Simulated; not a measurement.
# SrClF (P4/nmm): the host for defect calculations

Before any defect goes in: SrClF (P4/nmm) at rest, and how it screens a charge.

Calculated with an electronic-structure code; plane-wave PAW DFT, PBEsol; relaxation of the host's cell and atoms; PAW set soft_1, in the first sound run; inputs show where later runs differ.

## Step 1: Starting point

Symmetry: P4/nmm, No. 129, tetragonal system. The conventional cell has a = 4.130 Å, b = 4.130 Å, c = 6.977 Å, α = 90.00°, β = 90.00°, γ = 90.00°. Nearest to Sr lie 4 F at 2.49 Å and 6 Cl at 3.10 to 3.88 Å. Cl has 6 Sr at 3.10 to 3.88 Å nearest. Nearest to F lie 4 Sr at 2.49 Å. Farther neighbours and most contacts between anions are not listed.

## Step 2: Host cell relaxation

Cell and atoms are relaxed together, until forces and stress fall under their thresholds.

cell/input.yaml reads:

```yaml
crystal:
  lattice:
    - [4.1296268, 0.0, 0.0]
    - [0.0, 4.1296268, 0.0]
    - [0.0, 0.0, 6.9766112]
  atoms:
    - { symbol: Sr, position: [0.0, 0.5, 0.79949823] }
    - { symbol: Sr, position: [0.5, 0.0, 0.20050177] }
    - { symbol: Cl, position: [0.5, 0.0, 0.64490334] }
    - { symbol: Cl, position: [0.0, 0.5, 0.35509666] }
    - { symbol: F, position: [0.5, 0.5, 0.0] }
    - { symbol: F, position: [0.0, 0.0, 0.0] }
basis:
  ecutwfc: 420
  xc_grid: 2
hamiltonian:
  xc: pbesol
  pseudopotentials: { kind: paw, paw: { folder: soft_1 }, xc_functional: pbe }
kpoints:
  mp_grid: { grid: [7, 7, 4] }
scf:
  occupations: { method: fixed }
  max_iter: 100
relax:
  f_tol: 0.005
  max_steps: 60
  cell: {}
output:
  forces: true
  stress: true
checkpoint:
  write: "../cell.run"
  compress: false
  write_wavefunctions: false
  write_every: 100000
```

Run with:

```console
dft run input.yaml --threads 4 --pin off --max-ram 7536MiB --backend cpu --events-out ev --progress --plain --runs-dir out
```

Numbers of over 12 decimals in the logs are rounded to 6 here.

The program printed:

```text
[... repeated set-up lines and file paths are left out, and long positions are rounded to six places ...]
Engine: dft, aarch64-unknown-linux-gnu
Pseudopotentials: kind: paw
Pseudopotential: Sr, paw, valence charge 10, recommended cutoff 420 eV (normal), soft_1/Sr.paw
Pseudopotential: Cl, paw, valence charge 7, recommended cutoff 420 eV (normal), soft_1/Cl.paw
Pseudopotential: F, paw, valence charge 7, recommended cutoff 420 eV (normal), soft_1/F.paw
Functional definition: PBEsol
  exchange = pbesol_x
  correlation = pbesol_c
Crystal: 6 atoms, lattice volume = 118.978 Å³
Basis set: ecut = 420 eV, 2327 PW (Γ), exchange–correlation on 60×60×96 points (8 copies of the dense FFT grid, shifted against one another)
Bands: 30, of which v1, the nominal top of the filled ones, is band 24 counted from 1 (23 counted from 0)
Symmetry: 16 space group operations
Space group: P4/nmm (ITA 129), of the structure as read, at distance tolerance 4.9e-5 Å
k-points: 30 of 196
Non-local potential: Sr, projectors of the file, l = 0: 3, l = 1: 2, l = 2: 2
Non-local potential: Cl, projectors of the file, l = 0: 2, l = 1: 2, l = 2: 1
Non-local potential: F, projectors of the file, l = 0: 2, l = 1: 2, l = 2: 1
PAW form: soft (Blöchl's): semilocal exchange-correlation on the pseudo side does not see the compensation charge
PAW frozen core: Sr, regenerated for the run's functional, and the local potential with it (the file was generated under x = pbe(κ = 0.804, μ = 0.219515), c = pbe(β = 0.066725))
PAW frozen core: Cl, regenerated for the run's functional, and the local potential with it (the file was generated under x = pbe(κ = 0.804, μ = 0.219515), c = pbe(β = 0.066725))
PAW frozen core: F, regenerated for the run's functional, and the local potential with it (the file was generated under x = pbe(κ = 0.804, μ = 0.219515), c = pbe(β = 0.066725))
PAW one-centre angular grid: Sr, 110 points (default); XC on 64 Gauss nodes
PAW one-centre angular grid: Cl, 110 points (default); XC on 64 Gauss nodes
PAW one-centre angular grid: F, 110 points (default); XC on 64 Gauss nodes
Initial density: superposition of atomic densities (chi_scale 0.1, normalization cell, long waves kept (reshape's long-wave potential 0.19 eV rms))
Initial wavefunctions: pseudopotential atomic-orbital guess
Functional: x = pbesol(κ = 0.804, μ = 0.123457), c = pbesol(β = 0.046)
SCF iter   1: F=—  HF=-10728.333988 eV  |F-HF|=—  |Δ(HF+E_count)|=         —  Δρ=1.63e-1  dr2=3.12e1  ethr=3.10e-3  ⟨swp⟩=7.4  Hψ=4742  notcnv=0  defer=99
preconditioner: auto → Resta (q_TF=auto, 2.345 Å⁻¹)  ε∞=3.6  [insulator: Δε(μ)=2.214 eV  Ē_g=14.128 eV  n_scr=28 (ndim 8)  ℏωp=22.6 eV  f_vac=0.000  ε∞_Penn≈3.6]
SCF iter   2: F=—  HF=-10722.263130 eV  |F-HF|=—  |Δ(HF+E_count)|=    6.07e0  Δρ=8.00e-2  dr2=4.21e0  ethr=3.10e-3  ⟨swp⟩=4.8  Hψ=2732  notcnv=0  defer=105
SCF iter   3: F=—  HF=-10721.219463 eV  |F-HF|=—  |Δ(HF+E_count)|=    1.04e0  Δρ=2.01e-2  dr2=5.71e-1  ethr=3.10e-3  ⟨swp⟩=2.7  Hψ=1897  notcnv=0  defer=62
automatic band count: iteration 3 solves 29 bands in place of 30: the levels show a gap, and the empty bands left out lie too high to hold charge; the band table lists the bands solved (type scf.n_extra_bands for more)
SCF iter   4: F=—  HF=-10721.071274 eV  |F-HF|=—  |Δ(HF+E_count)|=   1.48e-1  Δρ=7.41e-3  dr2=7.68e-2  ethr=1.19e-3  ⟨swp⟩=3.1  Hψ=1911  notcnv=0  defer=82
SCF iter   5: F=—  HF=-10721.057417 eV  |F-HF|=—  |Δ(HF+E_count)|=   1.39e-2  Δρ=1.31e-3  dr2=1.43e-3  ethr=1.60e-4  ⟨swp⟩=3.8  Hψ=1670  notcnv=0  defer=60
automatic band count: iteration 5 solves 28 bands in place of 29: the levels show a gap, and the empty bands left out lie too high to hold charge; the band table lists the bands solved (type scf.n_extra_bands for more)
SCF iter   6: F=—  HF=-10721.057835 eV  |F-HF|=—  |Δ(HF+E_count)|=   4.18e-4  Δρ=2.87e-4  dr2=9.28e-5  ethr=2.99e-6  ⟨swp⟩=3.3  Hψ=1815  notcnv=0  defer=60
SCF iter   7: F=—  HF=-10721.057865 eV  |F-HF|=—  |Δ(HF+E_count)|=   3.02e-5  Δρ=9.58e-5  dr2=1.15e-5  ethr=1.93e-7  ⟨swp⟩=2.1  Hψ=1220  notcnv=0  defer=60
SCF iter   8: F=—  HF=-10721.057866 eV  |F-HF|=—  |Δ(HF+E_count)|=   7.20e-7  Δρ=1.62e-5  dr2=4.04e-7  ethr=2.39e-8  ⟨swp⟩=2.2  Hψ=1274  notcnv=0  defer=60
SCF iter   9: F=-10721.057866 eV  HF=-10721.057866 eV  |F-HF|=1.03e-8  |Δ(HF+E_count)|=   1.79e-7  Δρ=4.27e-6  dr2=3.24e-8  ethr=2.08e-10  ⟨swp⟩=5.6  Hψ=3667  notcnv=0
SCF 1 converged in 9 iterations: F = -10721.057866 eV  dr2 = 3.24e-8
  greatest PAW one-centre occupation: 0.986 electrons in one spin orbital (limit 2), on the Sr atom at site 1 (counted from 0), in its partial waves of l = 0
relax step   1: F+E_penalty+E_count = -10721.05786607 eV  Δ(F+E_penalty+E_count) = +0.000e0 eV  max|allowed force component| = 6.692e-2 eV/Å  Δτ_max = 0.0000 Å  P = -1.615 GPa  Ω = 118.978 Å³  (9 SCF iters, dr2 threshold 1.00e-7 eV, accepted)
[... the SCF cycles and remarks between the steps are left out from here to the last step ...]
relax step   2: F+E_penalty+E_count = -10721.07798616 eV  Δ(F+E_penalty+E_count) = -2.012e-2 eV  max|allowed force component| = 4.215e-2 eV/Å  Δτ_max = 0.0084 Å  P = +0.497 GPa  Ω = 114.566 Å³  energy of the carried Pulay correction = +3.672e-3 eV  (6 SCF iters, dr2 threshold 6.00e-7 eV, accepted)
relax step   3: F+E_penalty+E_count = -10721.07864540 eV  Δ(F+E_penalty+E_count) = -6.592e-4 eV  max|allowed force component| = 4.273e-3 eV/Å  Δτ_max = 0.0016 Å  P = -0.024 GPa  Ω = 115.519 Å³  energy of the carried Pulay correction = +2.868e-3 eV  (5 SCF iters, dr2 threshold 6.00e-7 eV, accepted)
relax step   4: F+E_penalty+E_count = -10721.07628810 eV  Δ(F+E_penalty+E_count) = +2.357e-3 eV  max|allowed force component| = 4.488e-3 eV/Å  Δτ_max = 0.0000 Å  P = -0.070 GPa  Ω = 115.519 Å³  stress off target by 8.06e-2 GPa  SCF on the basis re-selected at this cell (its energy is not comparable with the rows above)  (6 SCF iters)
relax step   5: F+E_penalty+E_count = -10721.07643170 eV  Δ(F+E_penalty+E_count) = -1.436e-4 eV  max|allowed force component| = 4.163e-4 eV/Å  Δτ_max = 0.0006 Å  P = -0.002 GPa  Ω = 115.386 Å³  energy of the carried Pulay correction = +1.114e-4 eV  (5 SCF iters, dr2 threshold 1.63e-8 eV, accepted)
iter 1 solved again at ethr=4.41e-7 eV; its pass at ethr=3.10e-3 eV (dr2=2.12e-4 eV) is discarded
SCF iter   1: F=—  HF=-10721.076339 eV  |F-HF|=—  |Δ(HF+E_count)|=         —  Δρ=6.24e-6  dr2=8.47e-9  ethr=4.41e-7  ⟨swp⟩=4.1  Hψ=7214  notcnv=0  defer=120
eigensolver tolerance schedule: the retry pair's looser diagonalisation over-reported the residual by 24991.38 of it (diagonalisation noise at an unbounded share of the residual, at the tolerance the schedule requests for it); [...]
SCF iter   2: F=—  HF=-10721.076335 eV  |F-HF|=—  |Δ(HF+E_count)|=   3.72e-6  Δρ=2.66e-6  dr2=3.83e-9  ethr=1.77e-11  ⟨swp⟩=4.0  Hψ=2649  notcnv=0  defer=120
SCF iter   3: F=—  HF=-10721.076335 eV  |F-HF|=—  |Δ(HF+E_count)|=  6.57e-10  Δρ=1.50e-6  dr2=7.00e-10  ethr=7.98e-12  ⟨swp⟩=2.0  Hψ=1043  notcnv=0  defer=120
SCF iter   4: F=-10721.076335 eV  HF=-10721.076335 eV  |F-HF|=7.28e-12  |Δ(HF+E_count)|=  6.08e-10  Δρ=2.30e-7  dr2=4.05e-11  ethr=1.00e-12  ⟨swp⟩=4.1  Hψ=4299  notcnv=0
SCF 6 converged in 4 iterations: F = -10721.076335 eV  dr2 = 4.05e-11
relax step   6: F+E_penalty+E_count = -10721.07633546 eV  Δ(F+E_penalty+E_count) = +9.624e-5 eV  max|allowed force component| = 4.016e-4 eV/Å  Δτ_max = 0.0000 Å  P = -0.003 GPa  Ω = 115.386 Å³  stress off target by 1.07e-2 GPa  SCF on the basis re-selected at this cell (its energy is not comparable with the rows above)  (4 SCF iters)
basis re-selected at this cell: Δ(F+E_penalty+E_count) = +9.624e-5 eV, ΔP = -0.001 GPa vs the last step (what re-selecting the basis moved, of the pressure what is left beyond the Pulay correction that the steps carried, after the strain that the cell walked [...]
SCF converged after 4 iterations
Free energy (F): -10721.076335 eV
Harris-Foulkes:  -10721.076335 eV  (|F-HF|=7.28e-12)
Internal energy: -10721.076335 eV  (E = F + TS)
E sigma→0 (E₀):  -10721.076335 eV
Fermi energy:    4.763852 eV
--- Per-component energies (eV) ---
  E_band       = -234.367333
  E_kinetic    = 1169.570747
  E_local      = -3079.677732  (includes V_loc(G=0)·N_el)
  E_nonlocal   = 707.241101
  E_hartree    = 975.037228
  E_xc         = -715.505380
  E_vxc        = -743.293758  (∫ρ·V_xc dr)
  E_paw        = -6959.813073  (= ΣΔE_a)
  E_vpaw       = -238.283599  (= ΣTr[D̂ρ^β])
  E_aug_tail   = 0.001595  (compensation charges beyond the density's cutoff)
  E_ewald      = -2818.441267
  E_core_change = 0.510446  (= ΣΔE_core)
  E_smearing   = -0.000000  (= −TS)
  E_closure    = 0.000000  (closes the sum)
  Σ components = -10721.076335   (vs F -10721.076335, Δ=0.00e0)
--- Forces (eV/Å), atoms counted from 1 ---
  atom   1  Sr     0.00000000     0.00000000    -0.00040162
  atom   2  Sr     0.00000000     0.00000000     0.00040162
  atom   3  Cl     0.00000000     0.00000000    -0.00008023
  atom   4  Cl     0.00000000     0.00000000     0.00008023
  atom   5  F      0.00000000     0.00000000     0.00000000
  atom   6  F      0.00000000     0.00000000     0.00000000
  max |Σ_I F_I| component: 6.94e-18 eV/Å
--- Stress (GPa, compression-positive) ---
        0.000789       0.000000       0.000000
        0.000000       0.000789       0.000000
        0.000000       0.000000      -0.010701
  P = ⅓ Tr σ = -0.0030 GPa (-0.030 kbar)
--- Relaxed structure (4 steps of the walk, 4 accepted, 2 SCFs on fresh bases) ---
  F+E_penalty+E_count = -10721.07633546 eV   max|allowed force component| = 4.016e-4 eV/Å   (the final SCF, on the basis selected at the relaxed cell)
  cell:  # Å, volume = 115.3859 Å³
    - [4.085445, 0, 0.0]
    - [0, 4.085445, 0.0]
    - [0.0, 0.0, 6.913120]
  atoms:
    - { symbol: Sr, position: [0, 0.5, 0.798690] }
    - { symbol: Sr, position: [0.5, 0, 0.201310] }
    - { symbol: Cl, position: [0.5, 0, 0.643615] }
    - { symbol: Cl, position: [0, 0.5, 0.356385] }
    - { symbol: F, position: [0.5, 0.5, 0] }
    - { symbol: F, position: [0, 0, 0] }
```

The job ended after 17 s (4 threads of Arm Neoverse N1, shared host; peak memory 0.43 GiB).

Relaxation path:

```tsv
step	energy less that of the first step (eV)	largest force component (eV/Å)	pressure (GPa)	volume (Å³)
1	0.0000	0.0669	-1.62	118.98
2	-0.0201	0.0421	0.50	114.57
3	-0.0208	0.0043	-0.02	115.52
4	-0.0184	0.0045	-0.07	115.52
5	-0.0186	0.0004	0.00	115.39
6*	-0.0185	0.0004	0.00	115.39
```

Relaxation steps marked * repeat the geometry before them on a plane-wave basis chosen anew for their cell, so energy and pressure can jump there. The log counts 2 steps on a newly chosen plane-wave basis, not all of them marked here; energy and pressure can jump at such steps.

The run keeps the 16 symmetry operations that it works with, so distortions that break them were not tested.

```tsv
conventional cell, symmetrised	before	after	change
a (Å)	4.130	4.085	-1.1 %
b (Å)	4.130	4.085	-1.1 %
c (Å)	6.977	6.913	-0.9 %
volume (Å³/atom)	19.83	19.23	-3.0 %
```

The relaxed structure:

```xyz
6
Lattice="4.0854 0.0000 0.0000 0.0000 4.0854 0.0000 0.0000 0.0000 6.9131" Properties=species:S:1:pos:R:3 pbc="T T T"
Sr    0.0000    2.0427    5.5214
Sr    2.0427    0.0000    1.3917
Cl    2.0427    0.0000    4.4494
Cl    0.0000    2.0427    2.4637
F     2.0427    2.0427    0.0000
F     0.0000    0.0000    0.0000
```

Numbers from this step:

- pressure: -0.003041 GPa

The relaxation ends with a largest force component of 4.0e-4 eV/Å and a pressure of 0.00 GPa.

## Step 3: Dielectric tensors of the host

The response to a uniform electric field gives the electronic dielectric tensor.

This step: plane-wave PAW DFPT, PBEsol; dielectric tensors, Born charges and zone-centre modes of the host; PAW set soft_1.

eps/input.yaml reads:

```yaml
crystal:
  lattice:
    - [4.085444648, 0.0, 0.0]
    - [0.0, 4.085444648, 0.0]
    - [0.0, 0.0, 6.913120488]
  atoms:
    - { symbol: Sr, position: [0.0, 0.5, 0.7986899857] }
    - { symbol: Sr, position: [0.5, 0.0, 0.2013100143] }
    - { symbol: Cl, position: [0.5, 0.0, 0.6436154282] }
    - { symbol: Cl, position: [0.0, 0.5, 0.3563845718] }
    - { symbol: F, position: [0.5, 0.5, 0.0] }
    - { symbol: F, position: [0.0, 0.0, 0.0] }
basis:
  ecutwfc: 420
hamiltonian:
  xc: pbesol
  pseudopotentials: { kind: paw, paw: { folder: soft_1 }, xc_functional: pbe }
kpoints:
  mp_grid: { grid: [6, 6, 4] }
scf:
  occupations: { method: fixed }
  max_iter: 100
phonons:
  method: dfpt
  dielectric: true
  rigid_motions: translations
```

The program printed:

```text
[...]
Crystal: 6 atoms, lattice volume = 115.386 Å³
Basis set: ecut = 420 eV, 2287 PW (Γ), exchange–correlation on 60×60×96 points (8 copies of the dense FFT grid, shifted against one another)
Bands: 30, of which v1, the nominal top of the filled ones, is band 24 counted from 1 (23 counted from 0)
Symmetry: 16 space group operations
k-points: 56 of 144 (irreducible under 2 space group operations, time reversal used)
[...]
SCF iter   1: F=—  HF=-10728.280850 eV  |F-HF|=—  |Δ(HF+E_count)|=         —  Δρ=1.63e-1  dr2=3.04e1  ethr=3.10e-3  ⟨swp⟩=7.5  Hψ=8998  notcnv=0  defer=182
[...]
SCF iter  11: F=-10721.076286 eV  HF=-10721.076286 eV  |F-HF|=7.28e-12  |Δ(HF+E_count)|=  2.31e-10  Δρ=1.58e-7  dr2=2.74e-11  ethr=1.00e-12  ⟨swp⟩=20.0  Hψ=15517  notcnv=0
SCF 1 converged in 11 iterations: F = -10721.076286 eV  dr2 = 2.74e-11
[...]
DFPT response loops at Γ: preconditioner auto → none (the input reference at scf.mixing.eps_inf says where Resta's filter doesn't serve); β = 0.50; Broyden in place of MSR1
SCF converged after 11 iterations
Free energy (F): -10721.076286 eV
[...]
Internal energy: -10721.076286 eV  (E = F + TS)
E sigma→0 (E₀):  -10721.076286 eV
Fermi energy:    4.763854 eV
[...]
--- Band table (eV; the first three rows and the last of 56) ---
[...]
[... further k-points left out ...]
--- Phonons (Γ-DFPT): 6 representative perturbations + reference, on 56 of 144 k-points (Σ response iterations 19) ---
  k mesh reduced under 2 symmetry operations, with k and −k counted as one. Each operation leaves every solved perturbation unchanged. A smaller set is not considered because the run solves the response to a homogeneous field
  ASR residual: 1.433e-4 → 0.000e0 eV/Å²; symmetrization residual: 7.168e-6 eV/Å²
  ASR residual per site (eV/Å²): 1.43e-4 1.43e-4 2.95e-5 2.95e-5 9.58e-5 9.58e-5
  Γ frequencies (cm⁻¹): 0.00 0.00 0.00 104.27 104.27 128.92 128.92 146.40 160.07 160.07 162.50 189.57 225.31 225.31 235.96 292.00 292.00 308.97
  ε∞ (high-frequency dielectric tensor):
        3.014394    -0.000000    -0.000000
        0.000000     3.014394     0.000000
       -0.000000    -0.000000     2.949178
  ε⁰ (static dielectric tensor: ions relaxed, cell fixed):
        8.940357    -0.000000     0.000000
       -0.000000     8.940357    -0.000000
        0.000000    -0.000000     8.615628
  ε⁰ − ε∞ (ionic part):
        5.925963    -0.000000     0.000000
       -0.000000     5.925963    -0.000000
        0.000000    -0.000000     5.666450
  softest optical mode at Γ: 104.27 cm⁻¹; the repairs (sum rule, projections) moved no ω² at Γ by more than (1.79 cm⁻¹)²
  Born effective charges Z* (e; rows j = field, columns β = displacement):
    site 0:
         2.54019    0.00000   -0.00000
        -0.00000    2.54019   -0.00000
        -0.00000   -0.00000    2.55670
    site 1:
         2.54019    0.00000    0.00000
         0.00000    2.54019    0.00000
         0.00000    0.00000    2.55670
    site 2:
        -1.24539    0.00000   -0.00000
        -0.00000   -1.24539   -0.00000
        -0.00000   -0.00000   -1.06593
    site 3:
        -1.24539    0.00000    0.00000
         0.00000   -1.24539    0.00000
         0.00000   -0.00000   -1.06593
    site 4:
        -1.29480   -0.00000   -0.00000
        -0.00000   -1.29480   -0.00000
        -0.00000    0.00000   -1.49078
    site 5:
        -1.29480   -0.00000   -0.00000
         0.00000   -1.29480   -0.00000
         0.00000   -0.00000   -1.49078
  Z* charge neutrality: 9.406e-5 e pre-enforcement
  k-mesh period / interband length: 24.5 Å / 1.21 Å = 20.19 at k = (0.0000, 0.0000, 0.0000), direct gap 5.726 eV — 14 or more, which is no proof of convergence
  optical modes at Γ without the LO–TO term, one row a degenerate level:
      ω (cm⁻¹)  modes    IR ((D/Å)²/amu)
        104.27      2             0.0000
        128.92      2             6.6063
        146.40      1             5.4850
        160.07      2             0.0000
        162.50      1             0.0000
        189.57      1             0.0000
        225.31      2            12.3707
        235.96      1             0.0000
        292.00      2             0.0000
        308.97      1             4.8338
  optical modes at Γ + LO–TO along q̂ = [1.0000, 0.0000, 0.0000]:
      ω (cm⁻¹)  modes    IR ((D/Å)²/amu)
        104.27      2             0.0000
        128.92      1             3.3031
        146.40      1             5.4850
[...]
optical modes at Γ + LO–TO along q̂ = [0.0000, 1.0000, 0.0000]:
      ω (cm⁻¹)  modes    IR ((D/Å)²/amu)
[...]
308.97      1             4.8338
        317.37      1             9.0304
  optical modes at Γ + LO–TO along q̂ = [0.0000, 0.0000, 1.0000]:
      ω (cm⁻¹)  modes    IR ((D/Å)²/amu)
        104.27      2             0.0000
        128.92      2             6.6063
        160.07      2             0.0000
        162.50      1             0.0000
        189.57      1             0.0000
        207.84      1             1.9068
        225.31      2            12.3707
        235.96      1             0.0000
        292.00      2             0.0000
        371.99      1             8.4120
```

It took 2.1 min on 4 threads; peak memory 1 GiB.

Electronic dielectric tensor:

```
3.01 0.00 0.00
0.00 3.01 0.00
0.00 0.00 2.95
```

Static dielectric tensor:

```
8.94 0.00 0.00
0.00 8.94 0.00
0.00 0.00 8.62
```

The principal values of the electronic dielectric tensor are 2.95, 3.01 and 3.01. The principal values of the static dielectric tensor are 8.62, 8.94 and 8.94.

## Step 4: Primitive cell on a dense mesh

A dense mesh gives the host's converged energy, against which the supercell's sampling is tested.

This step: plane-wave PAW DFT, PBEsol; single point of the host's primitive cell on a dense mesh; PAW set soft_1.

dense/input.yaml, as its differences from eps/input.yaml of step 3:

```diff
@@ -14,2 +14,3 @@
   ecutwfc: 420
+  xc_grid: 2
 hamiltonian:
@@ -18,9 +19,5 @@
 kpoints:
-  mp_grid: { grid: [6, 6, 4] }
+  mp_grid: { grid: [7, 7, 4] }
 scf:
-  occupations: { method: fixed }
-  max_iter: 100
-phonons:
-  method: dfpt
-  dielectric: true
-  rigid_motions: translations
+  occupations: { method: fermi_dirac, width: 0.01 }
+  max_iter: 80
```

The program printed:

```text
[...]
Crystal: 6 atoms, lattice volume = 115.386 Å³
Basis set: ecut = 420 eV, 2287 PW (Γ), exchange–correlation on 60×60×96 points (8 copies of the dense FFT grid, shifted against one another)
Bands: 30, of which v1, the nominal top of the filled ones, is band 24 counted from 1 (23 counted from 0)
Symmetry: 16 space group operations
[...]
k-points: 30 of 196
[...]
SCF iter   1: F=—  HF=-10728.274589 eV  |F-HF|=—  |Δ(HF+E_count)|=         —  Δρ=1.62e-1  dr2=2.99e1  ethr=3.10e-3  ⟨swp⟩=11.2  Hψ=6074  notcnv=0
[...]
SCF iter   9: F=-10721.076335 eV  HF=-10721.076335 eV  |F-HF|=6.59e-9  |Δ(HF+E_count)|=   1.54e-7  Δρ=3.41e-6  dr2=2.18e-8  ethr=2.40e-10  ⟨swp⟩=3.9  Hψ=2336  notcnv=0
SCF 1 converged in 9 iterations: F = -10721.076335 eV  dr2 = 2.18e-8
[...]
SCF converged after 9 iterations
Free energy (F): -10721.076335 eV
[...]
Internal energy: -10721.076335 eV  (E = F + TS)
E sigma→0 (E₀):  -10721.076335 eV
Fermi energy:    7.631463 eV
[...]
```

Elapsed: 4.1 s, on 4 threads; peak memory 0.41 GiB; 13 s of CPU time.

(Part 1 of 2 ends here.)

[Logs are printed without paths, hosts, clocks, repeated set-up lines and the standing remarks that a program may print on its own settings, such as how far it seeks lower states.]

[Hosts, paths, dates, database ids (printed as entryN), source tags and the programs' standing remarks are cut or masked in the printed files.]

[Runs of the host that timed out are not shown.]

[For some hosts the program warned that the k-mesh of the response run may be too coarse for force constants and the static dielectric constant; such warnings are not always shown.]
